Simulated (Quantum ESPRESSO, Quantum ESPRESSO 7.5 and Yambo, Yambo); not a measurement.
## TiO2 (Anatase): G0W0 with Yambo, start to end

How does a plane-wave GW calculation on TiO2 (Anatase) run from the first input to the gap?

Main program and level: Quantum ESPRESSO 7.5 and Yambo 5.3.0; PBE and many-body steps on it, plane waves.

**What was measured.**

- Gap 3.15 eV: indirect optical gap from Tauc plot; UV-Vis absorption, Tauc plot; 300 K; film (hydrothermal mesoporous TiO2 film, mainly anatase) (“Preparation of Carbon Nanotube/TiO2 Mesoporous Hybrid Photoanode with Iron Pyrite (FeS2) Thin Films Counter Electrodes for Dye-Sensitized Solar Cell”, 2016, pmc:4886676).

- Gap 3.2 eV: optical gap from Kubelka-Munk analysis; UV-vis diffuse reflectance; powder (commercial anatase powder, bare and with 0.1 wt% metal loading, all similar) (“Insight into the Roles of Metal Loading on CO2 Photocatalytic Reduction Behaviors of TiO2”, 2022, pmc:8839550).

- Gap 3.18 ± 0.03 eV: direct optical gap from Kubelka-Munk plot; UV-Vis diffuse reflectance; 300 K; powder (“Effect of Ethylene Glycol: Citric Acid Molar Ratio and pH on the Morphology, Vibrational, Optical and Electronic Properties of TiO2 and CuO Powders Synthesized by Pechini Method”, 2022, pmc:9369947).

- Gap 3.17 eV: gap from valence band edge and flat band potential; valence-band XPS and Mott-Schottky plots; film (“Enhancement of Titania Photoanode Performance by Sandwiching Copper between Two Titania Layers”, 2020, pmc:7579609).

- Gap 3.98 eV: direct quasiparticle gap around Gamma; experiment quoted from earlier work; bulk crystal (anatase, value from earlier experiment) (quoted in “Giant exciton Mott density in anatase TiO2”, 2020, arxiv:2007.10051).

This is a selection; 13 further reports are not listed.

This is a report of a sequence of runs, with most program output left out.

## (1) The starting structure

It takes space group I4_1/amd (No. 141, tetragonal). The conventional cell has a = 3.784 Å, b = 3.784 Å, c = 9.515 Å, α = 90.00°, β = 90.00°, γ = 90.00°. Ti has 6 O at 1.93 to 1.98 Å nearest. Nearest to O lie 3 Ti at 1.93 to 1.98 Å. Farther neighbours and most contacts between anions are not listed.

The cell and positions come from the Crystallography Open Database and are kept as given unless a step says otherwise.

## (2) Ground state

This step: Quantum ESPRESSO 7.5; DFT, PBE, plane waves, norm-conserving pseudopotentials.

The ground-state density comes first.

Contents of pw.in:

```
&control
  calculation = 'scf'
  prefix = 'x'
  outdir = 'o'
  pseudo_dir = 'pseudo'
/
&system
  ibrav = 0
  nat = 6
  ntyp = 2
  ecutwfc = 76.0
  nbnd = 31
  force_symmorphic = .true.
/
&electrons
  conv_thr = 1e-10
  electron_maxstep = 80
  mixing_beta = 0.5
/
ATOMIC_SPECIES
  Ti 47.867 Ti.upf
  O 15.999 O.upf
CELL_PARAMETERS angstrom
  -1.8921000000 1.8921000000 4.7573000000
  1.8921000000 -1.8921000000 4.7573000000
  1.8921000000 1.8921000000 -4.7573000000
ATOMIC_POSITIONS crystal
  Ti 0.0000000000 0.0000000000 0.0000000000
  Ti 0.7500000000 0.2500000000 0.5000000000
  O 0.2081000000 0.2081000000 0.0000000000
  O 0.9581000000 0.4581000000 0.5000000000
  O 0.5419000000 0.0419000000 0.5000000000
  O 0.7919000000 0.7919000000 0.0000000000
K_POINTS automatic
  8 8 8 0 0 0
```

Started as:

```bash
$ OMP_NUM_THREADS=1 mpirun -n 8 pw.x -nk 8 -in pw.in > pw.out
```

The job ended after 67 s (8 MPI ranks of Arm Neoverse V2, shared host; peak memory 0.8 GiB).

This step gave:

| Quantity | Value |
| --- | --- |
| total energy | -5040.0126 eV |
| gap | 2.186 eV |
| k of the valence top | 0, 0, 0.375 |
| k of the conduction bottom | 0, 0, 0 |
| least direct gap | 2.492 eV |

The gap is indirect, with the least direct gap 0.31 eV higher.

## (3) Bands along the symmetry lines

The cheap functional maps the bands first; the places of the edges decide which points the dearer methods must see.

Contents of pw.in:

```
&control
  calculation = 'bands'
  prefix = 'x'
  outdir = 'o'
  pseudo_dir = 'pseudo'
/
&system
  ibrav = 0
  nat = 6
  ntyp = 2
  ecutwfc = 76.0
  nbnd = 30
  force_symmorphic = .true.
/
&electrons
  conv_thr = 1e-9
  electron_maxstep = 80
  diago_full_acc = .true.
  diago_thr_init = 5e-6
/
ATOMIC_SPECIES
  Ti 47.867 Ti.upf
  O 15.999 O.upf
CELL_PARAMETERS angstrom
  -1.8921000000 1.8921000000 4.7573000000
  1.8921000000 -1.8921000000 4.7573000000
  1.8921000000 1.8921000000 -4.7573000000
ATOMIC_POSITIONS crystal
  Ti 0.0000000000 0.0000000000 0.0000000000
  Ti 0.7500000000 0.2500000000 0.5000000000
  O 0.2081000000 0.2081000000 0.0000000000
  O 0.9581000000 0.4581000000 0.5000000000
  O 0.5419000000 0.0419000000 0.5000000000
  O 0.7919000000 0.7919000000 0.0000000000
K_POINTS crystal
  76
  0.00000000 0.00000000 0.00000000 1
  0.00000000 0.00000000 0.06250000 1
  0.00000000 0.00000000 0.12500000 1
  0.00000000 0.00000000 0.18750000 1
  0.00000000 0.00000000 0.25000000 1
  0.00000000 0.00000000 0.31250000 1
  0.00000000 0.00000000 0.37500000 1
  0.00000000 0.00000000 0.43750000 1
  0.00000000 0.00000000 0.50000000 1
  0.03125000 0.03125000 0.46875000 1
  0.06250000 0.06250000 0.43750000 1
  0.09375000 0.09375000 0.40625000 1
  0.12500000 0.12500000 0.37500000 1
  0.15625000 0.15625000 0.34375000 1
  0.18750000 0.18750000 0.31250000 1
  0.21875000 0.21875000 0.28125000 1
  0.25000000 0.25000000 0.25000000 1
  0.21875000 0.28125000 0.21875000 1
  0.18750000 0.31250000 0.18750000 1
  0.15625000 0.34375000 0.15625000 1
  0.12500000 0.37500000 0.12500000 1
  0.09375000 0.40625000 0.09375000 1
  0.06250000 0.43750000 0.06250000 1
  0.03125000 0.46875000 0.03125000 1
  0.00000000 0.50000000 0.00000000 1
  0.00000000 0.43750000 0.00000000 1
  0.00000000 0.37500000 0.00000000 1
  0.00000000 0.31250000 0.00000000 1
  0.00000000 0.25000000 0.00000000 1
  0.00000000 0.18750000 0.00000000 1
  0.00000000 0.12500000 0.00000000 1
  0.00000000 0.06250000 0.00000000 1
  0.00000000 0.00000000 0.00000000 1
  0.06250000 0.06250000 -0.06250000 1
  0.12500000 0.12500000 -0.12500000 1
  0.18750000 0.18750000 -0.18750000 1
  0.25000000 0.25000000 -0.25000000 1
  0.31250000 0.31250000 -0.31250000 1
  0.37500000 0.37500000 -0.37500000 1
  0.43750000 0.43750000 -0.43750000 1
  0.50000000 0.50000000 -0.50000000 1
  0.47369330 0.52630670 -0.47369330 1
  0.44738660 0.55261340 -0.44738660 1
  0.42107990 0.57892010 -0.42107990 1
  0.39477321 0.60522679 -0.39477321 1
  0.36846651 0.63153349 -0.36846651 1
  0.34215981 0.65784019 -0.34215981 1
  0.31585311 0.68414689 -0.31585311 1
  0.28954641 0.71045359 -0.28954641 1
  -0.28954641 0.28954641 0.28954641 1
  -0.25335311 0.25335311 0.25335311 1
  -0.21715981 0.21715981 0.21715981 1
  -0.18096651 0.18096651 0.18096651 1
  -0.14477320 0.14477320 0.14477320 1
  -0.10857990 0.10857990 0.10857990 1
  -0.07238660 0.07238660 0.07238660 1
  -0.03619330 0.03619330 0.03619330 1
  0.00000000 0.00000000 0.00000000 1
  0.00000000 0.00000000 0.50000000 1
  -0.00988660 0.00988660 0.50000000 1
  -0.01977321 0.01977321 0.50000000 1
  -0.02965981 0.02965981 0.50000000 1
  -0.03954642 0.03954642 0.50000000 1
  -0.04943302 0.04943302 0.50000000 1
  -0.05931962 0.05931962 0.50000000 1
  -0.06920623 0.06920623 0.50000000 1
  -0.07909283 0.07909283 0.50000000 1
  0.50000000 0.50000000 -0.07909283 1
  0.50000000 0.50000000 -0.13170623 1
  0.50000000 0.50000000 -0.18431962 1
  0.50000000 0.50000000 -0.23693302 1
  0.50000000 0.50000000 -0.28954642 1
  0.50000000 0.50000000 -0.34215981 1
  0.50000000 0.50000000 -0.39477321 1
  0.50000000 0.50000000 -0.44738660 1
  0.50000000 0.50000000 -0.50000000 1
```

Elapsed: 15 s, on 8 MPI ranks; peak memory 0.61 GiB; 1.7 min of CPU time.

Numbers from this step:

- gap: 2.141 eV
- k of the valence top: 0, 0, 0.4375
- k of the conduction bottom: 0, 0, 0
- least direct gap: 2.492 eV

The gap is 2.141 eV, −0.045 eV from the run before at this level.

The electronic bands at the labelled points (eV, zero at the top of the highest filled band):

| point | band 21 | band 22 | band 23 | band 24 | band 25 | band 26 | band 27 | band 28 |
| --- | --- | --- | --- | --- | --- | --- | --- | --- |
| Γ | -0.78 | -0.78 | -0.48 | -0.48 | 2.14 | 2.89 | 4.02 | 4.02 |
| halfway | -1.84 | -0.96 | -0.61 | -0.25 | 3.01 | 3.16 | 3.54 | 3.77 |
| X | -2.07 | -2.07 | -0.05 | -0.05 | 3.38 | 3.38 | 3.85 | 3.85 |
| halfway | -1.81 | -1.81 | -0.14 | -0.14 | 3.45 | 3.45 | 3.78 | 3.78 |
| P | -1.60 | -1.60 | -0.24 | -0.24 | 3.61 | 3.61 | 3.64 | 3.64 |
| halfway | -1.90 | -0.97 | -0.60 | -0.35 | 3.18 | 3.32 | 3.71 | 3.73 |
| N | -1.96 | -0.95 | -0.86 | -0.65 | 3.27 | 3.58 | 3.60 | 3.70 |
| halfway | -1.35 | -0.80 | -0.80 | -0.53 | 3.00 | 3.26 | 3.36 | 3.64 |
| Γ | -0.78 | -0.78 | -0.48 | -0.48 | 2.14 | 2.89 | 4.02 | 4.02 |
| halfway | -1.08 | -1.08 | -0.25 | -0.25 | 2.24 | 2.77 | 3.86 | 3.86 |
| M | -1.27 | -1.27 | -0.14 | -0.14 | 2.50 | 2.50 | 3.81 | 3.81 |
| halfway | -1.31 | -0.72 | -0.61 | -0.57 | 2.76 | 3.23 | 3.44 | 3.58 |
| S | -1.20 | -0.94 | -0.91 | -0.84 | 3.24 | 3.52 | 3.60 | 3.66 |
| jump to S0 | -1.20 | -0.94 | -0.91 | -0.84 | 3.24 | 3.52 | 3.60 | 3.66 |
| halfway | -1.49 | -0.92 | -0.84 | -0.58 | 3.15 | 3.34 | 3.37 | 3.66 |
| Γ | -0.78 | -0.78 | -0.48 | -0.48 | 2.14 | 2.89 | 4.02 | 4.02 |
| jump to X | -2.07 | -2.07 | -0.05 | -0.05 | 3.38 | 3.38 | 3.85 | 3.85 |
| halfway | -2.02 | -2.02 | -0.06 | -0.06 | 3.37 | 3.37 | 3.83 | 3.83 |
| R | -1.91 | -1.91 | -0.09 | -0.09 | 3.35 | 3.35 | 3.79 | 3.79 |
| jump to G | -1.91 | -1.91 | -0.09 | -0.09 | 3.35 | 3.35 | 3.79 | 3.79 |
| halfway | -1.09 | -1.09 | -0.53 | -0.53 | 3.08 | 3.08 | 3.58 | 3.58 |
| M | -1.27 | -1.27 | -0.14 | -0.14 | 2.50 | 2.50 | 3.81 | 3.81 |

## (4) Empty states on the mesh, 4×4×4 mesh, 95 bands

The sums over transitions need many empty states on a uniform mesh; this step solves for them.

Contents of pw.in:

```
&control
  calculation = 'nscf'
  prefix = 'x'
  outdir = 'o'
  pseudo_dir = 'pseudo'
/
&system
  ibrav = 0
  nat = 6
  ntyp = 2
  ecutwfc = 76.0
  nbnd = 95
  force_symmorphic = .true.
/
&electrons
  conv_thr = 1e-9
  electron_maxstep = 80
  diago_full_acc = .true.
  diago_thr_init = 5e-6
/
ATOMIC_SPECIES
  Ti 47.867 Ti.upf
  O 15.999 O.upf
CELL_PARAMETERS angstrom
  -1.8921000000 1.8921000000 4.7573000000
  1.8921000000 -1.8921000000 4.7573000000
  1.8921000000 1.8921000000 -4.7573000000
ATOMIC_POSITIONS crystal
  Ti 0.0000000000 0.0000000000 0.0000000000
  Ti 0.7500000000 0.2500000000 0.5000000000
  O 0.2081000000 0.2081000000 0.0000000000
  O 0.9581000000 0.4581000000 0.5000000000
  O 0.5419000000 0.0419000000 0.5000000000
  O 0.7919000000 0.7919000000 0.0000000000
K_POINTS automatic
  4 4 4 0 0 0
```

Started as:

```bash
$ OMP_NUM_THREADS=1 mpirun -n 8 pw.x -nk 4 -in pw.in > pw.out
```

The job ended after 13 s (8 MPI ranks; peak memory 0.59 GiB; 96 s of CPU time).

This step gave:

| Property | Result |
| --- | --- |
| gap | 2.189 eV |
| k of the valence top | 0, 0, -0.5 |
| k of the conduction bottom | 0, 0, 0 |
| least direct gap | 2.492 eV |
| k points computed | 13 |
| lowest point of the top converged band, above the valence top | 50.7162 eV |

On this mesh the gap is 2.189 eV.

## (5) Conversion and set-up

This step: Yambo 5.3.0; conversion and set-up on PBE, plane waves, norm-conserving pseudopotentials.

The states are converted to the many-body program's format and the q mesh is built.

Started as:

```bash
$ (cd o/x.save; p2y > p2y.log; mv SAVE ../..); yambo > setup.log
```

## (6) Screening and self-energy, 4×4×4 mesh, 95 bands, screening to 95.2 eV

G0W0 replaces the xc potential by the self-energy, built once from these orbitals. Only a window of levels is corrected, while the sums run over the empty bands that the input names.

This step: G0W0 on PBE, plane waves, norm-conserving pseudopotentials.

Contents of gw1.in:

```
HF_and_locXC
gw0
dyson
ppa
em1d
rim_cut
RandQpts= 1000000
RandGvec= 1 RL
EXXRLvcs= 76 Ry
VXCRLvcs= 304 Ry
Chimod= "HARTREE"
% BndsRnXp
 1 | 95 |
%
NGsBlkXp= 7 Ry
% LongDrXp
 1 | 1 | 1 |
%
% GbndRnge
 1 | 95 |
%
DysSolver= "n"
ExtendOut
PPAPntXp= 27.21138 eV
% QPkrange
 1 | 13 | 15 | 32 |
%
```

Started as:

```bash
$ OMP_NUM_THREADS=1 mpirun -n 8 yambo -F gw1.in -J gw1 -C gw1 > gw1.log
```

Numbers from this step:

* G0W0 gap on the mesh: 3.698 eV
* starting gap on the mesh: 2.189 eV
* k of the valence top: 0, 0, -0.5
* k of the conduction bottom: 0, 0, 0
* least direct G0W0 gap on the computed points: 4.032 eV
* Z at the valence top: 0.7618
* Z at the conduction bottom: 0.7822

The gap on the mesh goes from 2.19 eV to 3.70 eV, a correction of +1.51 eV.

Limits: finite bands, cutoff and mesh. v1 is the top filled band, c1 the lowest empty one. Levels before and after the correction, in eV, zero at the valence-band top of each column:

```
           conduction bottom  valence top
Kohn-Sham               2.19         0.00
     G0W0               3.70         0.00
```

|  | level | energy (eV) |
| --- | --- | --- |
| Kohn-Sham | Γ v3 | -0.730 |
| Kohn-Sham | Γ v2-v1 | -0.429 |
| Kohn-Sham | Γ c1 | 2.189 |
| Kohn-Sham | Γ c2 | 2.935 |
| Kohn-Sham | Γ c3 | 4.065 |
| Kohn-Sham | (0 0 -0.5) v3 | -2.019 |
| Kohn-Sham | (0 0 -0.5) v2-v1 | 0.000 |
| Kohn-Sham | (0 0 -0.5) c1-c2 | 3.429 |
| Kohn-Sham | (0 0 -0.5) c3 | 3.897 |
| G0W0 | Γ v3 | -0.687 |
| G0W0 | Γ v2-v1 | -0.512 |
| G0W0 | Γ c1 | 3.698 |
| G0W0 | Γ c2 | 4.634 |
| G0W0 | Γ c3 | 5.779 |
| G0W0 | (0 0 -0.5) v3 | -2.271 |
| G0W0 | (0 0 -0.5) v2-v1 | 0.000 |
| G0W0 | (0 0 -0.5) c1-c2 | 5.197 |
| G0W0 | (0 0 -0.5) c3 | 5.682 |

## (7) Where the time went

Times are wall times on the hardware named with each run, good to a factor of about two.

```
                          step    time  memory (GiB)
                  ground state    67 s           0.8
bands along the symmetry lines    15 s          0.61
      empty states on the mesh    13 s          0.59
```

## (8) What came out

```
PBE gap                              : 2.14 eV, indirect
G0W0 gap on the mesh                 : 3.70 eV
G0W0 gap over the zone (rigid shift) : 3.65 eV
GW settings                          : 4×4×4 mesh, 95 bands, screening to 95.2 eV, Godby-Needs plasmon pole
known limits                         : not at the basis limit
```

In words: G0W0 moves the gap on the mesh from 2.19 eV to 3.70 eV (+1.51 eV), with Z of 0.76 and 0.78 at the edges. The mesh misses the band edges by 0.05 eV in all; a rigid shift gives 3.65 eV for the zone. The dearest step here is «screening and self-energy». Against experiment, by G0W0@PBE: the gap of 3.65 eV lies +0.50 eV from the measured 3.15 eV (indirect, 300 K, 2016); the gap of 3.65 eV lies +0.45 eV from the measured 3.2 eV (optical, 2022); the direct gap of 4.03 eV lies +0.85 eV from the measured 3.18 ± 0.03 eV (direct, 300 K, 2022); the gap of 3.65 eV lies +0.48 eV from the measured 3.17 eV (kind not stated, 2020); the direct gap of 4.03 eV lies +0.05 eV from the measured 3.98 eV (electronic, quoted 2020). An exciton line or allowed optical edge lies below the quasiparticle gap by the binding energy; a forbidden edge can push the onset above it. The calculation has static nuclei and no excitons; a measured gap holds zero-point and thermal motion, which mostly lowers it. Bands and cutoff are finite, so the gap is not at the basis limit. The miss can reach some tenths of an eV and take either sign; the mesh is an error of its own.

[Paths, hosts, dates, memory and timing lines, banners, echoed tables and standing remarks are left out of the program output.]

[Logs are printed without paths, hosts, clocks, repeated set-up lines and the standing remarks that a program may print on its own settings, such as how far it seeks lower states.]

[Runs of the session that timed out or met a known fault of the program may be left out.]

[Hosts, paths, dates, database ids (printed as entryN), source tags and the programs' standing remarks are cut or masked in the printed files.]
